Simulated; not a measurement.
# V_Si-N_C in SiC (F-43m), charge −3, part 2 of 2

Aim: the structure, spin and electronic states of V_Si-N_C in SiC (F-43m) with charge −3. The model is a cell of 54 host atoms with 1 site emptied and N put on another atom's site.

Plane-wave PAW DFT, r2SCAN; relaxation and single points of a defect supercell at fixed charge in a uniform background.

So far: The structure; Relaxation, r2SCAN.

## Step 3: Levels and charges at this geometry

Level of this step: plane-wave PAW DFT, r2SCAN; single point of a charged defect supercell on the structure relaxed with r2SCAN; PAW set soft_1.

This run also reports how far each state near the gap is spread, and the spin density at the nuclei.

qm3_M2.point/input.yaml reads:

```yaml
crystal:
  checkpoint: "../qm3_M2.relax.run"
  host: checkpoint
total_charge: -3
basis:
  ecutwfc: 500
  xc_grid: 2
hamiltonian:
  xc: r2scan
  pseudopotentials: { kind: paw, paw: { folder: soft_1 } }
kpoints:
  mp_grid: { grid: [2, 2, 2], shift: [0.5, 0.5, 0.5] }
magnetization:
  spin_polarized: true
  initial_magnetization: 2
  spin_locking: { lock_magnetization: hard }
scf:
  occupations: { method: fixed }
  max_iter: 60
output:
  forces: true
  eigenvalues: true
  charged_corrections:
    epsilon: 7.06
    static_epsilon: 10.43
    defect_position: [0.375, 0.541667, 0.708333]
  eigenstates: { localisation: true }
  populations: true
  efg: {}
checkpoint:
  read: "../qm3_M2.relax.run"
  write: "../qm3_M2.point.run"
  compress: false
  write_wavefunctions: false
  write_every: 100000
```

Launch:

```console
$ dft run input.yaml --threads 4 --pin off --max-ram 7536MiB --backend cpu --events-out ev --progress --plain --runs-dir out
```

Numbers of over 12 decimals in the logs are rounded to 6 here.

Log:

```text
[...]
crystal.checkpoint: the structure is that of <dir>, a `relax` run, at its step 6: its result, under r2scan at a charge of -3 e; 53 atoms read, 0 with a starting moment; crystal.structure_sha256 for this input is
[...]
Crystal: 53 atoms, lattice volume = 558.142 Å³
Basis set: ecut = 500 eV, 14163 PW (Γ), exchange–correlation on 144×144×144 points (8 copies of the dense FFT grid, shifted against one another)
Bands: 162, of which v1, the nominal top of the filled ones, is band 108 counted from 1 (107 counted from 0)
Symmetry: 1 space group operations
[...]
k-points: 4 of 8 (time reversal used)
[...]
Stability of the state it starts from, as read at its close in the collinear treatment: not read, because the mixer in use, unlike msr1, does not test its closes by its own steps (another_mixer); its run was given moments
Starting moments: Σ|m| = 2 μB on 53 of 53 sites; this step starts from the density that it was given
[...]
SCF iter   1: F=—  HF=-23523.716740 eV  |F-HF|=—  |Δ(HF+E_count)|=         —  Δρ=4.12e-7 (↑3.59e-7 ↓4.12e-7)  dr2=2.53e-9  dr2_τ=1.41e-11  dr2_m=1.61e-11  M=2.000 μB ∫|m|=2.056 μB  β_m=1.20  ethr=3.74e-12  ⟨swp⟩=3.4  Hψ=3049  notcnv=0
[...]
SCF iter   2: F=-23523.716740 eV  HF=-23523.716740 eV  |F-HF|=7.60e-10  |Δ(HF+E_count)|=  6.62e-10  Δρ=3.03e-7 (↑2.85e-7 ↓3.03e-7)  dr2=1.49e-9  dr2_τ=7.60e-12  dr2_m=2.14e-12  M=2.000 μB ∫|m|=2.056 μB  ethr=1.17e-12  ⟨swp⟩=2.0  Hψ=1708  notcnv=0
SCF 1 converged in 2 iterations: F = -23523.716740 eV  dr2 = 1.49e-9
[...]
this state was not tested for a lower state beside it, because the mixer in use, unlike msr1, does not test its closes by its own steps (another_mixer; see scf.mixing.algorithm and scf.lower_state_search)
SCF converged after 2 iterations
Magnetization: 2.0000 μB (109.0000 up, 107.0000 down)
Absolute magnetization: 2.0598 μB (∫|ρ↑−ρ↓|, with the PAW one-centre terms)
[...]
Per-site moments (μB) at R_I (Å): [(0.00516872, 0.775903), (0.00231825, 0.779014), (0.00541874, 0.776223), [... 50 left out ...]
Free energy (F): -23523.716740 eV
[...]
Internal energy: -23523.716740 eV  (E = F + TS)
E sigma→0 (E₀):  -23523.716740 eV
Fermi energy:    11.188969 (↑ 11.719170, ↓ 10.501990) eV
[...]
--- Forces (eV/Å), atoms counted from 1 ---
  atom   1  Si     0.00027302     0.00050282    -0.00093498
  atom   2  C     -0.00140655     0.00046418     0.00185897
  [... 15 atoms left out ...]
  atom  18  C      0.00226808     0.00035741    -0.00057156
  [... 6 atoms left out ...]
  atom  25  Si    -0.00251243     0.00641337    -0.00109677
  [... 3 atoms left out ...]
  atom  29  Si    -0.00430309     0.00144083     0.00333467
  atom  30  N      0.00176093    -0.00357684    -0.00091711
  atom  31  Si     0.00197766     0.00393406     0.00514062
  [... 2 atoms left out ...]
  atom  34  C      0.00176636    -0.00046535    -0.00245277
  atom  35  C      0.00236038     0.00008463    -0.00405627
  [... 10 atoms left out ...]
  atom  46  Si     0.00086053    -0.00118107    -0.00002102
  [... 3 atoms left out ...]
  atom  50  Si     0.00574206    -0.01012902    -0.00790879
  [... 1 atom left out ...]
  atom  52  Si    -0.00318757    -0.00362370    -0.00140322
  [... 1 atom left out ...]
  max |Σ_I F_I| component: 2.05e-3 eV/Å
--- PAW observables at the nuclei: V_zz in 10²¹ V/m², potentials from the cell's mean, atoms counted from 1 ---
  [... 34 lines on atoms farther from the defect left out ...]
  atom  18  C  V_zz =    +0.373560   η = 0.3355   by run symmetry: allowed
            electrostatic potential = -419.145006 V   contact ρ = 866.357947 e/Å³   contact ρ_s (e/Å³): all electrons +0.477354, valence +0.666177
  [... 12 lines on atoms farther from the defect left out ...]
  atom  25  Si V_zz =    +1.444868   η = 0.7685   by run symmetry: allowed
[...]
atom  29  Si V_zz =    +1.535493   η = 0.8572   by run symmetry: allowed
[...]
atom  30  N  V_zz =    -6.372811   η = 0.0067   by run symmetry: allowed
[...]
atom  31  Si V_zz =    -2.983944   η = 0.2688   by run symmetry: allowed
[...]
atom  34  C  V_zz =    +0.509708   η = 0.1438   by run symmetry: allowed
[...]
atom  35  C  V_zz =    -0.358585   η = 0.1778   by run symmetry: allowed
[...]
atom  46  Si V_zz =    +1.450309   η = 0.7911   by run symmetry: allowed
[...]
atom  50  Si V_zz =    -2.533425   η = 0.2591   by run symmetry: allowed
[...]
atom  52  Si V_zz =    -2.979933   η = 0.2937   by run symmetry: allowed
[...]
--- Charged-cell corrections in eV (Makov–Payne, q = -3.000 e, ε = 7.060 of the electrons, 10.430 with the ions) ---
[...]
E_corr1          = +3.219717  (monopole, q²α_M/2εL)
  F Makov-Payne    = n/a  (the rows are of the electrons' constant alone; dft place-levels tells what screens the charge)
[...]
--- Band table (eV; the first three rows and the last of 8) ---
[...]
[... further k-points left out ...]
--- Löwdin populations: 53 sites ---
  site symbol       q [e]    m [muB]
     0     Si      2.9945     0.0282
     1      C      4.9995     0.0087
  [... 15 atoms left out ...]
    17      C      4.9807     0.3237
  [... 6 atoms left out ...]
    24     Si      2.8995     0.0293
  [... 3 atoms left out ...]
    28     Si      2.8988     0.0292
    29      N      5.9254     0.0110
    30     Si      2.9865     0.0123
  [... 2 atoms left out ...]
    33      C      4.9683     0.3568
    34      C      5.0153     0.2300
  [... 10 atoms left out ...]
    45     Si      2.8993     0.0290
  [... 3 atoms left out ...]
    49     Si      2.9888     0.0036
  [... 1 atom left out ...]
    51     Si      2.9860     0.0122
  [... 1 atom left out ...]
  spilling = 0.011660 (of n_electrons = 216.000000)
```

It took 39 s on 4 threads of Arm Neoverse V2, shared host; peak memory 2.7 GiB.

States next to the filling edge at the first k-point, on the run's own zero (eigenstates.tsv). The participation number counts the atoms that a state is spread over, of 53; bands count from 0.

```csv
spin,band,energy (eV),occupation,participation,largest share on,share
down,101,8.263,1.00,34.6,C35,0.06
down,102,8.268,1.00,32.9,C35,0.07
down,103,8.676,1.00,35.2,C14,0.05
down,104,8.689,1.00,33.5,C51,0.05
down,105,9.423,1.00,10.8,N30,0.18
down,106,10.450,1.00,5.8,C35,0.37
down,107,10.877,0.00,5.0,C34,0.32
down,108,11.863,0.00,46.7,Si9,0.03
down,109,11.922,0.00,47.7,Si36,0.03
down,110,11.939,0.00,46.5,Si40,0.03
down,111,12.649,0.00,45.8,Si48,0.04
up,103,8.582,1.00,32.5,C14,0.05
up,104,8.644,1.00,33.5,C6,0.05
up,105,9.129,1.00,12.4,N30,0.21
up,106,9.841,1.00,5.0,C35,0.41
up,107,10.025,1.00,5.0,C18,0.34
up,108,11.719,1.00,46.8,Si9,0.03
up,109,11.812,0.00,46.8,Si7,0.03
up,110,11.814,0.00,47.3,Si44,0.03
up,111,12.532,0.00,45.2,Si48,0.04
up,112,12.574,0.00,43.8,Si19,0.04
up,113,12.614,0.00,42.7,Si44,0.03
```

Under r2SCAN at the first k-point of a 2×2×2 shifted mesh, the highest filled state is spin up, spread over 47 of 53 atoms, and the lowest empty one, 0.84 eV below it, is spin down, spread over 5 of 53 atoms.

Löwdin populations of the atoms near the centre, and their excess over far atoms of the same element, which can also hold differences between inequivalent host sites (the log counts sites from 0):

```csv
atom,distance from the centre (Å),electrons,excess
N30,1.16,5.925,-
Si46,2.33,2.899,-0.101
Si25,2.33,2.900,-0.101
Si29,2.34,2.899,-0.102
C35,2.49,5.015,0.015
C18,2.50,4.981,-0.020
C34,2.50,4.968,-0.032
Si52,3.18,2.986,-0.014
```

The largest moments in the atoms' spheres: C34 0.19, C18 0.17, C35 0.12, C49 0.04, C32 0.03, C53 0.03 μB.

Isotropic hyperfine couplings from the contact spin densities (Fermi contact term with core polarisation, no dipolar part), the largest:

```csv
atom,isotope,distance from the centre (Å),contact spin density (e/Å³),A (MHz)
C34,13C,2.50,0.519,43.2
C18,13C,2.50,0.477,39.8
C35,13C,2.49,0.351,29.2
C49,13C,4.95,0.199,16.6
C4,13C,4.47,0.189,15.8
C43,13C,5.42,0.168,14.0
C2,13C,4.96,0.162,13.5
C39,13C,4.96,0.161,13.4
C32,13C,4.95,0.156,13.0
C53,13C,4.95,0.152,12.7
```

From the caveats of place-levels on the r2SCAN run of this state at a 2×2×2 shifted mesh, each cut to its opening words:

- charge −3 (2 μB): it parts from the run at its places by a charge that spreads by about 1.7 Å along one vector (1.3 Å or more is wide), by its potential at epsilon 7.06, taken [...]
- charge −3 (2 μB): the far atoms show a dipole or second moment of the defect's charge, for which the correction takes or leaves out 0.557 eV: further moments aren't read, and [...]
- charge −3 (2 μB): its displacements don't fall off away from the defect: farther atoms stand 0.015 Å off the host's places
- charge −3 (2 μB): its moments are held at its close (magnetization.spin_locking), by a field of 0.421 eV a Bohr magneton, and its energy and levels are of the state that this [...]
- charge −3 (2 μB): flagged: stability check not made

## Step 4: Outcome

```yaml
charge: −3
total_moment: 2.00 μB, locked in the input
energy_over_the_lowest_state_of_this_charge_uncorrected: 0.66 eV
energy_gained_in_the_first_finished_relaxation_of_this_state_as_set_up: 2.92 eV, from the randomly displaced start
largest_displacement_from_the_ideal_sites: 0.22 Å
atoms_nearest_to_the_centre: N 1.16, Si 2.33, Si 2.33, Si 2.34, C 2.49, C 2.50, C 2.50 Å
highest_filled_state_at_the_first_k_point: spin up, spread over 47 of 53 atoms
lowest_empty_state_at_the_first_k_point: 0.84 eV below it, spin down, spread over 5 of 53 atoms
```

**Reading.** At charge −3 the cell relaxes by 2.92 eV from its start (a figure that depends in part on that start) in its first finished relaxation; after the last one (r2SCAN) atoms stand up to 0.22 Å from the ideal sites; at the first k-point the highest filled state is spread over 47 of 53 atoms and the lowest empty one lies 0.84 eV below it. place-levels (r2SCAN) holds charge −3 at 0 μB (lowest) and 2 μB (0.52 eV over the lowest), and puts (−2/−3) at 1.71 eV (with band filling) (no change of the lowest state) above the valence top, with a gap of 1.71 eV. Another run of this charge, with another spin or start, lies 0.66 eV lower under r2SCAN at a 2×2×2 shifted mesh, so this is not the ground state. The energy fell by 2.924 eV from the randomly displaced start; against the sites as typed, N30 ends farthest off, by 0.22 Å, once the mean shift is taken out. Under r2SCAN the spin or a carrier reads as spread out; as far as it is, those hyperfine couplings shrink as the cell grows and aren't those of a centre alone. Keep in mind: r2SCAN makes the gap too small and tends to spread out bound carriers.

[Logs are printed without paths, hosts, clocks, repeated set-up lines and the standing remarks that a program may print on its own settings, such as how far it seeks lower states.]

[Hosts, paths, dates, database ids (printed as entryN), source tags and the programs' standing remarks are cut or masked in the printed files.]

[A defect's name tells the site on which it was built; relaxed atoms can leave that site.]

[For some hosts the program warned that the k-mesh of the response run may be too coarse for force constants and the static dielectric constant; such warnings are not shown here.]
